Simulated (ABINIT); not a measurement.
# Cs (Im-3m): phonons and their coupling to the electrons

Aim: phonons of metallic Cs (Im-3m) and how strongly they couple to the electrons.

Method: DFT PBE, scalar-relativistic, plane waves, PseudoDojo norm-conserving pseudopotentials, in ABINIT 10.8.3.

### 1. The structure

Symmetry: Im-3m, No. 229, cubic system. Conventional cell: a = 6.067 Å, b = 6.067 Å, c = 6.067 Å, α = 90.00°, β = 90.00°, γ = 90.00°.

### 2. A first look

A first run with smearing and empty bands tells whether the crystal has a gap, which decides between fixed occupations and smearing later on.

probe.abi reads:

```
# ground state
tolvrs 1.0d-08
prtden 1
prtwf 1

# basis, mesh and filling
ecut 19.0
ngkpt 4 4 4
nshiftk 1
shiftk 0.0 0.0 0.0
istwfk *1
occopt 7
tsmear 0.005
nband 10
nstep 100
diemac 9.0
prtebands 0
prtgsr 0

# cell and atoms
acell 3*1.0 Angstrom
rprim 
    -3.0335 3.0335 3.0335
    3.0335 -3.0335 3.0335
    3.0335 3.0335 -3.0335
ntypat 1
znucl 55
natom 1
typat 1
xred 
    0.0 0.0 0.0
pp_dirpath "./pseudo"
pseudos "Cs.upf"
```

The run is started by

```sh
OMP_NUM_THREADS=1 mpirun -n 4 abinit probe.abi > probe.log
```

Numbers of over 12 decimals in the logs are rounded to 6 here.

probe.abo, the main output file:

```text
[banners, grids, parts of the stress and lines that vanish by symmetry left out]
- input  file    -> probe.abi
- output file    -> probe.abo
- root for input  files -> probei
[...]
Symmetries : space group Im -3 m (#229); Bravais cI (body-center cubic)
[...]
mpw =        3043          nfft =       64000          nkpt =           8
[...]
== DATASET  1 ==================================================================
[...]
cutoff_energies: {ecut:  19.0, pawecutdg:  -1.0, }
[...]
ETOT  1  -23.369817931801    -2.337E+01 1.600E-02 9.019E-01
 ETOT  2  -23.375240045471    -5.422E-03 1.698E-04 1.042E-01
 ETOT  3  -23.375249258275    -9.213E-06 5.583E-05 7.004E-03
 ETOT  4  -23.375249549245    -2.910E-07 6.398E-05 1.118E-03
 ETOT  5  -23.375249598172    -4.893E-08 3.673E-05 4.517E-05
 ETOT  6  -23.375249602954    -4.782E-09 3.694E-05 3.843E-07
 ETOT  7  -23.375249602982    -2.811E-11 2.057E-05 3.259E-08
 ETOT  8  -23.375249602984    -2.551E-12 1.961E-05 6.036E-10
 At SCF step    8       vres2   =  6.04E-10 < tolvrs=  1.00E-08 =>converged.
[...]
sigma(1 1)= -3.88524741E-06  sigma(3 2)=  0.00000000E+00
  sigma(2 2)= -3.88524741E-06  sigma(3 1)=  0.00000000E+00
  sigma(3 3)= -3.88524741E-06  sigma(2 1)=  0.00000000E+00
[...]
convergence: {deltae: -2.551E-12, res2:  6.036E-10, residm:  1.961E-05, diffor: null, }
etotal    :  -2.33752496E+01
[...]
sigma(1 1)= -3.88524741E-06  sigma(3 2)=  0.00000000E+00
  sigma(2 2)= -3.88524741E-06  sigma(3 1)=  0.00000000E+00
  sigma(3 3)= -3.88524741E-06  sigma(2 1)=  0.00000000E+00
[...]
- sigma(1 1)= -1.14307925E-01  sigma(3 2)=  0.00000000E+00
- sigma(2 2)= -1.14307925E-01  sigma(3 1)=  0.00000000E+00
- sigma(3 3)= -1.14307925E-01  sigma(2 1)=  0.00000000E+00
[...]
fcart     -0.0000000000E+00 -0.0000000000E+00 -0.0000000000E+00
           strten     -3.8852474108E-06 -3.8852474108E-06 -3.8852474108E-06
================================================================================

[key lines of the parts left out:]
pressure_GPa:   1.1431E-01
```

Elapsed: 3.9 s, on 4 MPI ranks of Arm Neoverse V1, shared host; 15 s of CPU time.

Read from the output:

* volume per atom: 111.7 Å³
* pressure: 0.1143 GPa
* gap on the k-mesh: 0 eV

No gap opens on this mesh, so smearing is kept; the printed pressure holds the stress of the finite basis too.

### 3. Relaxing the cell and atoms

The harmonic expansion needs vanishing forces, and a free crystal bears no stress, so cell and atoms are brought to rest. Stress is more sensitive to the basis than forces are: the last 3 Ha under the cutoff are smoothed with ecutsm, and the cutoff is raised above that of the later runs.

relax.abi reads:

```
# relaxation
ionmov 2
optcell 2
dilatmx 1.08
ntime 40
tolmxf 1.0d-05
tolvrs 1.0d-14
prtwf 0
prtden 0
chksymtnons 0

# basis, mesh and filling
ecut 25.0
ecutsm 3.0
ngkpt 6 6 6
nshiftk 1
shiftk 0.0 0.0 0.0
istwfk *1
occopt 7
tsmear 0.01
nband 10
nstep 100
diemac 1000000.0
prtebands 0
prtgsr 0

# cell and atoms
acell 3*1.0 Angstrom
rprim 
    -3.0335 3.0335 3.0335
    3.0335 -3.0335 3.0335
    3.0335 3.0335 -3.0335
ntypat 1
znucl 55
natom 1
typat 1
xred 
    0.0 0.0 0.0
pp_dirpath "./pseudo"
pseudos "Cs.upf"
```

The run is started by

```sh
OMP_NUM_THREADS=1 mpirun -n 4 abinit relax.abi > relax.log
```

relax.abo, the main output file:

```text
[banners, grids, parts of the stress and lines that vanish by symmetry left out]
- input  file    -> relax.abi
- output file    -> relax.abo
- root for input  files -> relaxi
[...]
Symmetries : space group Im -3 m (#229); Bravais cI (body-center cubic)
[...]
mpw =        5721          nfft =      125000          nkpt =          16
[...]
== DATASET  1 ==================================================================
[...]
cutoff_energies: {ecut:  25.0, pawecutdg:  -1.0, }
[...]
ETOT  1  -23.373166403487    -2.337E+01 1.750E-02 1.438E+00
 ETOT  2  -23.377257765611    -4.091E-03 5.499E-04 1.004E-01
 ETOT  3  -23.377260655726    -2.890E-06 1.682E-04 7.726E-03
 ETOT  4  -23.377260840285    -1.846E-07 1.108E-04 2.192E-03
 ETOT  5  -23.377260893867    -5.358E-08 3.378E-05 1.076E-04
[...]
At SCF step   11       vres2   =  7.15E-15 < tolvrs=  1.00E-14 =>converged.
[...]
sigma(1 1)= -3.35430333E-06  sigma(3 2)=  0.00000000E+00
  sigma(2 2)= -3.35430333E-06  sigma(3 1)=  0.00000000E+00
  sigma(3 3)= -3.35430333E-06  sigma(2 1)=  0.00000000E+00
[...]
convergence: {deltae:  3.340E-13, res2:  7.150E-15, residm:  4.309E-05, diffor: null, }
etotal    :  -2.33772609E+01
[...]
ETOT  1  -23.377261556128    -2.338E+01 4.212E-05 1.841E-03
[...]
At SCF step    9       vres2   =  1.71E-15 < tolvrs=  1.00E-14 =>converged.
[...]
sigma(1 1)= -3.33114155E-06  sigma(3 2)=  0.00000000E+00
  sigma(2 2)= -3.33114155E-06  sigma(3 1)=  0.00000000E+00
  sigma(3 3)= -3.33114155E-06  sigma(2 1)=  0.00000000E+00
[...]
convergence: {deltae: -1.371E-12, res2:  1.705E-15, residm:  1.306E-05, diffor: null, }
etotal    :  -2.33772617E+01
[...]
ETOT  1  -23.374828065927    -2.337E+01 1.604E-02 4.336E+01
[...]
At SCF step   12       vres2   =  1.43E-15 < tolvrs=  1.00E-14 =>converged.
[...]
sigma(1 1)= -1.26720645E-07  sigma(3 2)=  0.00000000E+00
  sigma(2 2)= -1.26720645E-07  sigma(3 1)=  0.00000000E+00
  sigma(3 3)= -1.26720645E-07  sigma(2 1)=  0.00000000E+00
[...]
convergence: {deltae:  5.613E-13, res2:  1.425E-15, residm:  2.697E-06, diffor: null, }
etotal    :  -2.33773199E+01
[...]
ETOT  1  -23.377315956925    -2.338E+01 2.940E-06 7.112E-02
[...]
ETOT  9  -23.377319968721     2.736E-13 4.385E-07 8.426E-14
 ETOT 10  -23.377319968719     2.146E-12 1.106E-06 6.603E-15
 At SCF step   10       vres2   =  6.60E-15 < tolvrs=  1.00E-14 =>converged.
[...]
sigma(1 1)= -5.32898170E-09  sigma(3 2)=  0.00000000E+00
  sigma(2 2)= -5.32898170E-09  sigma(3 1)=  0.00000000E+00
  sigma(3 3)= -5.32898170E-09  sigma(2 1)=  0.00000000E+00
[...]
convergence: {deltae:  2.146E-12, res2:  6.603E-15, residm:  1.106E-06, diffor: null, }
etotal    :  -2.33773200E+01
[...]
At Broyd/MD step   4, gradients are converged :
[...]
sigma(1 1)= -5.32898170E-09  sigma(3 2)=  0.00000000E+00
  sigma(2 2)= -5.32898170E-09  sigma(3 1)=  0.00000000E+00
  sigma(3 3)= -5.32898170E-09  sigma(2 1)=  0.00000000E+00
[...]
- sigma(1 1)= -1.56784055E-04  sigma(3 2)=  0.00000000E+00
- sigma(2 2)= -1.56784055E-04  sigma(3 1)=  0.00000000E+00
- sigma(3 3)= -1.56784055E-04  sigma(2 1)=  0.00000000E+00
[...]
fcart     -0.0000000000E+00 -0.0000000000E+00 -0.0000000000E+00
           strten     -5.3289816992E-09 -5.3289816991E-09 -5.3289816989E-09
================================================================================

[key lines of the parts left out:]
pressure_GPa:   1.5678E-04
Total energy (etotal) [Ha]= -2.33773199687192E+01
```

It took 37 s on 4 MPI ranks; 2.5 min of CPU time.

Relaxation path:

```
step  energy less that of the first step (eV)  largest force (eV/Å)  volume (Å³)
   1                                   0.0000                0.0000       111.66
   2                                   0.0000                0.0000       111.69
   3                                  -0.0016                0.0000       116.84
   4                                  -0.0016                0.0000       117.06
```

```csv
"conventional cell, symmetrised",before,after,change
a (Å),6.067,6.163,+1.6 %
b (Å),6.067,6.163,+1.6 %
c (Å),6.067,6.163,+1.6 %
volume (Å³/atom),111.66,117.06,+4.8 %
```

Final coordinates:

```cif
data_structure
_symmetry_space_group_name_H-M 'P 1'
_symmetry_Int_Tables_number 1
_cell_length_a 5.3375
_cell_length_b 5.3375
_cell_length_c 5.3375
_cell_angle_alpha 109.471
_cell_angle_beta 109.471
_cell_angle_gamma 109.471
_cell_volume 117.06
loop_
_atom_site_label
_atom_site_type_symbol
_atom_site_fract_x
_atom_site_fract_y
_atom_site_fract_z
_atom_site_occupancy
Cs1 Cs 0.00000 0.00000 0.00000 1
```

This step gave:

| Quantity | Value |
| --- | --- |
| volume per atom | 117.1 Å³ |
| pressure | 1.57e-4 GPa |

The volume changes by +4.8 % in this run and stands +4.8 % from the first cell.

### 4. Ground state

The response is built on these wavefunctions, so the potential is converged far more tightly than an energy would need. Smearing stays on, as the first look found no gap above 0.3 eV.

gs.abi reads:

```
# ground state
tolvrs 1.0d-16
prtden 1
prtwf 1

# basis, mesh and filling
ecut 19.0
ngkpt 8 8 8
nshiftk 1
shiftk 0.0 0.0 0.0
istwfk *1
occopt 7
tsmear 0.01
nband 10
nstep 100
diemac 1000000.0
prtebands 0
prtgsr 0

# cell and atoms
acell 3*1.0 Angstrom
rprim 
    -3.081617079 3.081617079 3.081617079
    3.081617079 -3.081617079 3.081617079
    3.081617079 3.081617079 -3.081617079
ntypat 1
znucl 55
natom 1
typat 1
xred 
    0.0 0.0 0.0
pp_dirpath "./pseudo"
pseudos "Cs.upf"
```

The run is started by

```sh
OMP_NUM_THREADS=1 mpirun -n 4 abinit gs.abi > gs.log
```

gs.abo, the main output file:

```text
[banners, grids, parts of the stress and lines that vanish by symmetry left out]
- input  file    -> gs.abi
- output file    -> gs.abo
- root for input  files -> gsi
[...]
Symmetries : space group Im -3 m (#229); Bravais cI (body-center cubic)
[...]
mpw =        3156          nfft =       64000          nkpt =          29
[...]
== DATASET  1 ==================================================================
[...]
cutoff_energies: {ecut:  19.0, pawecutdg:  -1.0, }
[...]
ETOT  1  -23.373639543355    -2.337E+01 1.728E-02 7.356E-01
 ETOT  2  -23.377368793046    -3.729E-03 2.679E-03 6.275E-02
 ETOT  3  -23.377371410441    -2.617E-06 3.325E-04 4.895E-03
 ETOT  4  -23.377371597446    -1.870E-07 1.017E-04 1.567E-03
 ETOT  5  -23.377371669904    -7.246E-08 6.536E-05 9.395E-05
[...]
ETOT 11  -23.377371677313     6.750E-13 5.424E-06 4.207E-15
 ETOT 12  -23.377371677314    -9.912E-13 1.052E-05 6.766E-17
 At SCF step   12       vres2   =  6.77E-17 < tolvrs=  1.00E-16 =>converged.
[...]
sigma(1 1)=  1.80721766E-07  sigma(3 2)=  0.00000000E+00
  sigma(2 2)=  1.80721766E-07  sigma(3 1)=  0.00000000E+00
  sigma(3 3)=  1.80721766E-07  sigma(2 1)=  0.00000000E+00
[...]
convergence: {deltae: -9.912E-13, res2:  6.766E-17, residm:  1.052E-05, diffor: null, }
etotal    :  -2.33773717E+01
[...]
sigma(1 1)=  1.80721766E-07  sigma(3 2)=  0.00000000E+00
  sigma(2 2)=  1.80721766E-07  sigma(3 1)=  0.00000000E+00
  sigma(3 3)=  1.80721766E-07  sigma(2 1)=  0.00000000E+00
[...]
- sigma(1 1)=  5.31701791E-03  sigma(3 2)=  0.00000000E+00
- sigma(2 2)=  5.31701791E-03  sigma(3 1)=  0.00000000E+00
- sigma(3 3)=  5.31701791E-03  sigma(2 1)=  0.00000000E+00
[...]
fcart     -0.0000000000E+00 -0.0000000000E+00 -0.0000000000E+00
           strten      1.8072176555E-07  1.8072176555E-07  1.8072176555E-07
================================================================================

[key lines of the parts left out:]
pressure_GPa:  -5.3170E-03
```

Elapsed: 12 s, on 4 MPI ranks.

Numbers from this step:

```yaml
pressure: -0.005317 GPa
```

The cell stands at -0.0053 GPa, close enough for phonons.

[end of part 1 of 5]

[Host names and launcher messages were left out of these logs when they were recorded.]

[Logs are printed without paths, hosts, clocks, repeated set-up lines and the standing remarks that a program may print on its own settings, such as how far it seeks lower states.]

[Hosts, paths, dates, database ids (printed as entryN), source tags and the programs' standing remarks are cut or masked in the printed files.]
